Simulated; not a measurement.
# Effective band structure of BN with a B vacancy

Wanted: the spectral function A(k,E) of BN with a B vacancy along the parent's path.

Main program and level: unnamed code; DFT, PBE, plane-wave PAW, default files, scalar-relativistic.

The database entry behind the starting cell has ideal inner coordinates that were not refined, so it need not match the best structure at ambient conditions.

## Step 1: The host crystal

It takes space group P6_3mc (No. 186, hexagonal). Conventional cell: a = 2.536 Å, b = 2.536 Å, c = 4.199 Å, α = 90.00°, β = 90.00°, γ = 120.00°. Nearest to N lie 4 B at 1.56 to 1.57 Å. B has 4 N at 1.56 to 1.57 Å nearest. Farther neighbours and most contacts between anions are not listed.

## Step 2: The host crystal

The perfect host is the reference for the supercell.

input.yaml

```yaml
crystal:
  lattice:
    - [2.536, 0.0, 0.0]
    - [-1.268, 2.196240424, 0.0]
    - [0.0, 0.0, 4.199]
  atoms:
    - { symbol: "N", position: [0.3333333333, 0.6666666667, 0.875] }
    - { symbol: "N", position: [0.6666666667, 0.3333333333, 0.375] }
    - { symbol: B, position: [0.3333333333, 0.6666666667, 0.5] }
    - { symbol: B, position: [0.6666666667, 0.3333333333, 0.0] }
kpoints:
  mp_grid: { grid: [12, 12, 6] }
  band_path:
    path:
      - [0.0, 0.0, 0.0]
      - [0.5, 0.0, 0.0]
      - [0.333333, 0.333333, 0.0]
      - [0.0, 0.0, 0.0]
      - [0.0, 0.0, 0.5]
      - [0.5, 0.0, 0.5]
      - [0.333333, 0.333333, 0.5]
    npoints: 11
scf:
  occupations: { method: fermi_dirac, width: 0.02 }
  n_extra_bands: 12
hamiltonian:
  xc: pbe
  pseudopotentials: { kind: paw }
output:
  forces: true
  stress: true
  dos:
    projected: true
    de: 0.05
    e_range: [-30, 12]
    nscf_kmesh: { grid: [18, 18, 10] }
  fatbands: true
```

Command:

```
$ dft run input.yaml --threads 2 --pin off --max-ram 6144MiB --backend cpu --events-out ev --progress --plain --runs-dir out
```

Numbers of over 12 decimals in the logs are rounded to 6 here.

What it wrote:

```text
scf.n_extra_bands = 12 over 8 filled bands (N_el = 16.0): the run solves 20 bands
Engine: dft, aarch64-unknown-linux-gnu
Pseudopotentials: kind: paw
Pseudopotential: N, paw, valence charge 5, recommended cutoff 420 eV (normal), N.paw
Pseudopotential: B, paw, valence charge 3, recommended cutoff 420 eV (normal), B.paw
Functional definition: PBE
  parameter kappa = 0.804
  parameter beta = 0.066725
  exchange = pbe_x(kappa = kappa, mu = beta*pi^2/3)
  correlation = pbe_c(beta = beta)
Crystal: 4 atoms, lattice volume = 23.387 Å³
Basis set: ecut = 420 eV, 465 PW (Γ), exchange–correlation on 36×36×60 points (8 copies of the dense FFT grid, shifted against one another)
Bands: 20, of which v1, the nominal top of the filled ones, is band 8 counted from 1 (7 counted from 0)
Symmetry: 12 space group operations
Space group: P63mc (ITA 186), of the structure as read, at distance tolerance 2.9e-5 Å
k-points: 76 of 864 (time reversal used)
Non-local potential: N, projectors of the file, l = 0: 2, l = 1: 2, l = 2: 1
Non-local potential: B, projectors of the file, l = 0: 2, l = 1: 2, l = 2: 1
PAW form: soft (Blöchl's): semilocal exchange-correlation on the pseudo side does not see the compensation charge
PAW one-centre angular grid: N, 110 points (default); XC on 64 Gauss nodes
PAW one-centre angular grid: B, 110 points (default); XC on 64 Gauss nodes
Initial density: superposition of atomic densities (neutral atoms: chi_scale 0, normalization atom), corrected by the library's trained network
Initial wavefunctions: pseudopotential atomic-orbital guess
Functional: x = pbe(κ = 0.804, μ = 0.219515), c = pbe(β = 0.066725)
SCF iter   1: F=—  HF=-1084.470307 eV  |F-HF|=—  |Δ(HF+E_count)|=         —  Δρ=3.05e-3  dr2=1.12e-3  ethr=1.77e-3  ⟨swp⟩=4.8  Hψ=6906  notcnv=0  defer=113
preconditioner: auto → none  [insulator: Δε(μ)=5.200 eV  Ē_g=23.621 eV  σ=0.020 eV  W_gap=1.00  n_scr=2 (ndim 8)  ℏωp=30.7 eV  f_vac=0.000  D(μ)=0.00/eV (n_scr^D=0)  ε∞_Penn≈2.7]
SCF iter   2: F=—  HF=-1084.470603 eV  |F-HF|=—  |Δ(HF+E_count)|=   2.95e-4  Δρ=1.24e-3  dr2=1.58e-4  ethr=7.00e-6  ⟨swp⟩=2.9  Hψ=3224  notcnv=0  defer=268
SCF iter   3: F=—  HF=-1084.470756 eV  |F-HF|=—  |Δ(HF+E_count)|=   1.54e-4  Δρ=1.57e-4  dr2=1.87e-6  ethr=9.89e-7  ⟨swp⟩=2.4  Hψ=1855  notcnv=0  defer=268
SCF iter   4: F=—  HF=-1084.470763 eV  |F-HF|=—  |Δ(HF+E_count)|=   6.57e-6  Δρ=1.84e-5  dr2=3.78e-8  ethr=1.17e-8  ⟨swp⟩=2.1  Hψ=1797  notcnv=0  defer=268
iter 5 did not close the SCF: its close was put off for the readings that it lacked (scf_convergence_deferred on its scf_iter line)
SCF iter   5: F=-1084.470763 eV  HF=-1084.470763 eV  |F-HF|=1.46e-9  |Δ(HF+E_count)|=   5.78e-8  Δρ=3.37e-6  dr2=1.10e-9  ethr=2.36e-10  ⟨swp⟩=2.3  Hψ=1785  notcnv=0  defer=268
SCF iter   6: F=-1084.470763 eV  HF=-1084.470763 eV  |F-HF|=2.96e-12  |Δ(HF+E_count)|=   1.66e-9  Δρ=4.56e-7  dr2=2.76e-11  ethr=6.87e-12  ⟨swp⟩=5.1  Hψ=5868  notcnv=0
SCF 1 converged in 6 iterations: F = -1084.470763 eV  dr2 = 2.76e-11
  greatest PAW one-centre occupation: 0.789 electrons in one spin orbital (limit 2), on the N atom at site 1 (counted from 0), in its partial waves of l = 0
NSCF: frozen V_eff on 67 k-points
NSCF: frozen V_eff on 222 k-points
SCF converged after 6 iterations
Free energy (F): -1084.470763 eV
Harris-Foulkes:  -1084.470763 eV  (|F-HF|=2.96e-12)
Internal energy: -1084.470763 eV  (E = F + TS)
E sigma→0 (E₀):  -1084.470763 eV
Fermi energy:    14.102994 eV
--- Per-component energies (eV) ---
  E_band       = 54.695393
  E_kinetic    = 372.608588
  E_local      = -350.527840  (includes V_loc(G=0)·N_el)
  E_nonlocal   = 113.399182
  E_hartree    = 98.591909
  E_xc         = -187.254756
  E_vxc        = -232.937652  (∫ρ·V_xc dr)
  E_paw        = -413.031680  (= ΣΔE_a)
  E_vpaw       = -45.030905  (= ΣTr[D̂ρ^β])
  E_aug_tail   = 0.000204  (compensation charges beyond the density's cutoff)
  E_ewald      = -718.256371
  E_smearing   = -0.000000  (= −TS)
  E_closure    = -0.000000  (closes the sum)
  Σ components = -1084.470763   (vs F -1084.470763, Δ=0.00e0)
--- Forces (eV/Å), atoms counted from 1 ---
  atom   1  N     -0.00000000     0.00000000    -0.05538054
  atom   2  N      0.00000000    -0.00000000    -0.05538054
  atom   3  B     -0.00000000    -0.00000000     0.05537628
  atom   4  B      0.00000000     0.00000000     0.05537628
  max |Σ_I F_I| component: 8.53e-6 eV/Å
--- Stress (GPa, compression-positive) ---
        8.364225       0.000000      -0.000000
        0.000000       8.364225       0.000000
        0.000000       0.000000       7.211428
  P = ⅓ Tr σ = 7.9800 GPa (79.800 kbar)
--- Band table (eV; the first three rows and the last of 76) ---
  k-point 0: bands = [... 4 lower, 9.3605, 11.2472, 11.4939, 11.4939, 19.9482, 19.9482, 20.1246, 21.1760, ... 8 higher]
  k-point 1: bands = [... 4 lower, 9.4785, 10.3398, 11.3168, 11.3168, 20.1480, 20.1480, 20.5056, 21.1679, ... 8 higher]
  k-point 2: bands = [... 4 lower, 9.8153, 9.8153, 10.8671, 10.8671, 20.7040, 20.7040, 20.9628, 21.1476, ... 8 higher]
  k-point 75: bands = [... 4 lower, 3.6778, 3.6778, 8.4436, 8.4436, 20.8846, 20.8846, 21.7440, 21.7440, ... 8 higher]
```

The job ended after 6 s (2 threads of Arm Neoverse V1, shared host; peak memory 0.3 GiB).

The column dr2 measures how far the density is from self-consistency, as an energy; F and HF (Harris–Foulkes) agree once it is small.

Numbers from this step:

| Quantity | Value |
| --- | --- |
| free energy | -1084.4708 eV |
| Fermi energy | 14.10 eV |
| symmetry operations | 12 |
| pressure | 7.980 GPa |
| gap on the k-mesh | 5.218 eV |
| zero of energy | valence-band maximum |
| share of occupied states in no projected shell | 0.0026 of the occupied states in the window |
| gap on the path | 5.218 eV |
| least direct gap on the path | 8.358 eV |
| valence top on path | 0 eV |

Electronic bands along the path, in eV, zero at the valence-band maximum; v1 is the highest filled band, c1 the lowest empty one:

```csv
point,v4,v3,v2,v1,c1
Γ,-2.13,-0.25,0.00,0.00,8.45
0.45 of the way,-3.64,-3.28,-1.37,-1.01,7.49
M,-6.95,-5.03,-4.44,-2.14,6.78
0.45 of the way,-6.64,-6.34,-4.58,-3.42,6.62
K,-7.25,-5.51,-5.45,-5.45,5.22
0.45 of the way,-6.24,-4.06,-2.57,-2.26,8.12
Γ,-2.13,-0.25,0.00,0.00,8.45
0.45 of the way,-1.92,-1.83,-0.32,-0.32,8.82
A,-1.18,-1.18,-1.18,-1.18,9.61
0.55 of the way,-4.14,-4.14,-2.87,-2.87,7.78
L,-3.81,-3.81,-3.59,-3.59,6.65
0.55 of the way,-6.04,-6.04,-3.19,-3.19,8.22
H,-7.82,-7.82,-3.05,-3.05,9.39
```

Of the projections kept (N s, N p, B s, B p, not projected), the largest for each band there; the rest of the weight can lie on other orbitals:

```csv
point,v4,v3,v2,v1,c1
Γ,N p 0.75,N p 0.88,N p 0.91,N p 0.91,B p 0.89
M,N p 0.66,N p 0.65,N p 0.62,N p 0.76,B p 0.41
K,N p 0.62,N p 0.68,N p 0.65,N p 0.65,B p 0.56
Γ,N p 0.75,N p 0.88,N p 0.91,N p 0.91,B p 0.89
A,N p 0.81,N p 0.81,N p 0.81,N p 0.81,B p 0.37
L,N p 0.69,N p 0.69,N p 0.72,N p 0.72,B p 0.56
```

The electronic bands as a text plot (rows in eV, shown from -8.0 to 9.7 only):

```
    9.3 |                                   ++++++             ++
    8.6 |++                       ++++ +++++      +           +
    7.8 |  ++++                  +    +            +++      ++
    7.1 |      ++++++++         +                     +++  +
    6.4 |              ++     ++                         ++
    5.6 |                +  ++
    4.9 |                 ++
    4.2 |
    3.4 |
    2.7 |
    1.9 |
    1.2 |
    0.5 |
   -0.3 |****                         *******
   -1.0 |  *****                   ****   *  ***
   -1.7 |   * *****               * **   ***** ***
   -2.5 |*****  *  ****          * *  ***        ****
   -3.2 |  * **  *     *        * * ***     *     *  ***   ******
   -3.9 |   * **  **    *    *** * ***             *********
   -4.7 |    *  **********  **  *            *
   -5.4 |       *    **   *** **  **          *****         **
   -6.2 |     *  *     ***  **   **                **
   -6.9 |      *  ************  **           *       *        *
   -7.6 |       * ********* *****                     *        **
         Γ          M      K            Γ     A           L     H
```

Recipe: projected DOS times atomic cross section and asymmetry factor (linear light, 0° from the polarisation), occupied states only, Fermi edge at 300 K, a Lorentzian width of 0.1 eV growing by 0.03 eV per eV of binding energy, and a resolution of 0.6 eV. Curves are cut 10 eV under the photon energy, above any shell that the free atom's threshold puts out of reach, or at the lower edge of the window: 11.2 eV at 21.2 eV, 22 eV at 100 eV, 22 eV at 1486.7 eV, 22 eV at 8047.8 eV and 22 eV at 9251.7 eV. Matrix elements of the solid and inelastic losses aren't modelled, nor non-dipole terms, which matter above 3 keV.

How the area divides among the shells (%):

```csv
shell,21.2 eV,100 eV,1486.7 eV,8047.8 eV,9251.7 eV
N 2s,0.0,28.2,82.2,89.5,89.7
N 2p,80.2,59.5,6.6,1.0,0.9
B 2s,2.9,7.8,11.0,9.5,9.4
B 2p,16.9,4.5,0.2,0.0,0.0
```

Cross sections used, in Mb an electron:

```csv
shell,21.2 eV,100 eV,1486.7 eV,8047.8 eV,9251.7 eV
N 2s,-,0.23,5.8e-4,4.1e-6,2.6e-6
N 2p,3.1,0.17,2.8e-5,3.6e-8,2.1e-8
B 2s,0.80,0.12,1.4e-4,7.9e-7,5.0e-7
B 2p,1.6,0.027,2.4e-6,2.6e-9,1.4e-9
```

At this lattice the functional leaves a pressure of 8.0 GPa, which widens the bands against the functional's own equilibrium.

(Continued in part 2 of 4.)

[Logs are printed without paths, hosts, clocks, repeated set-up lines and the standing remarks that a program may print on its own settings, such as how far it seeks lower states.]

[Hosts, paths, dates, database ids (printed as entryN), source tags and the programs' standing remarks are cut or masked in the printed files.]

[Maps of the electrostatic potential energy from the program leave out the sawtooth potential of an applied field or a dipole correction, so their vacuum need not be flat; work functions include it.]
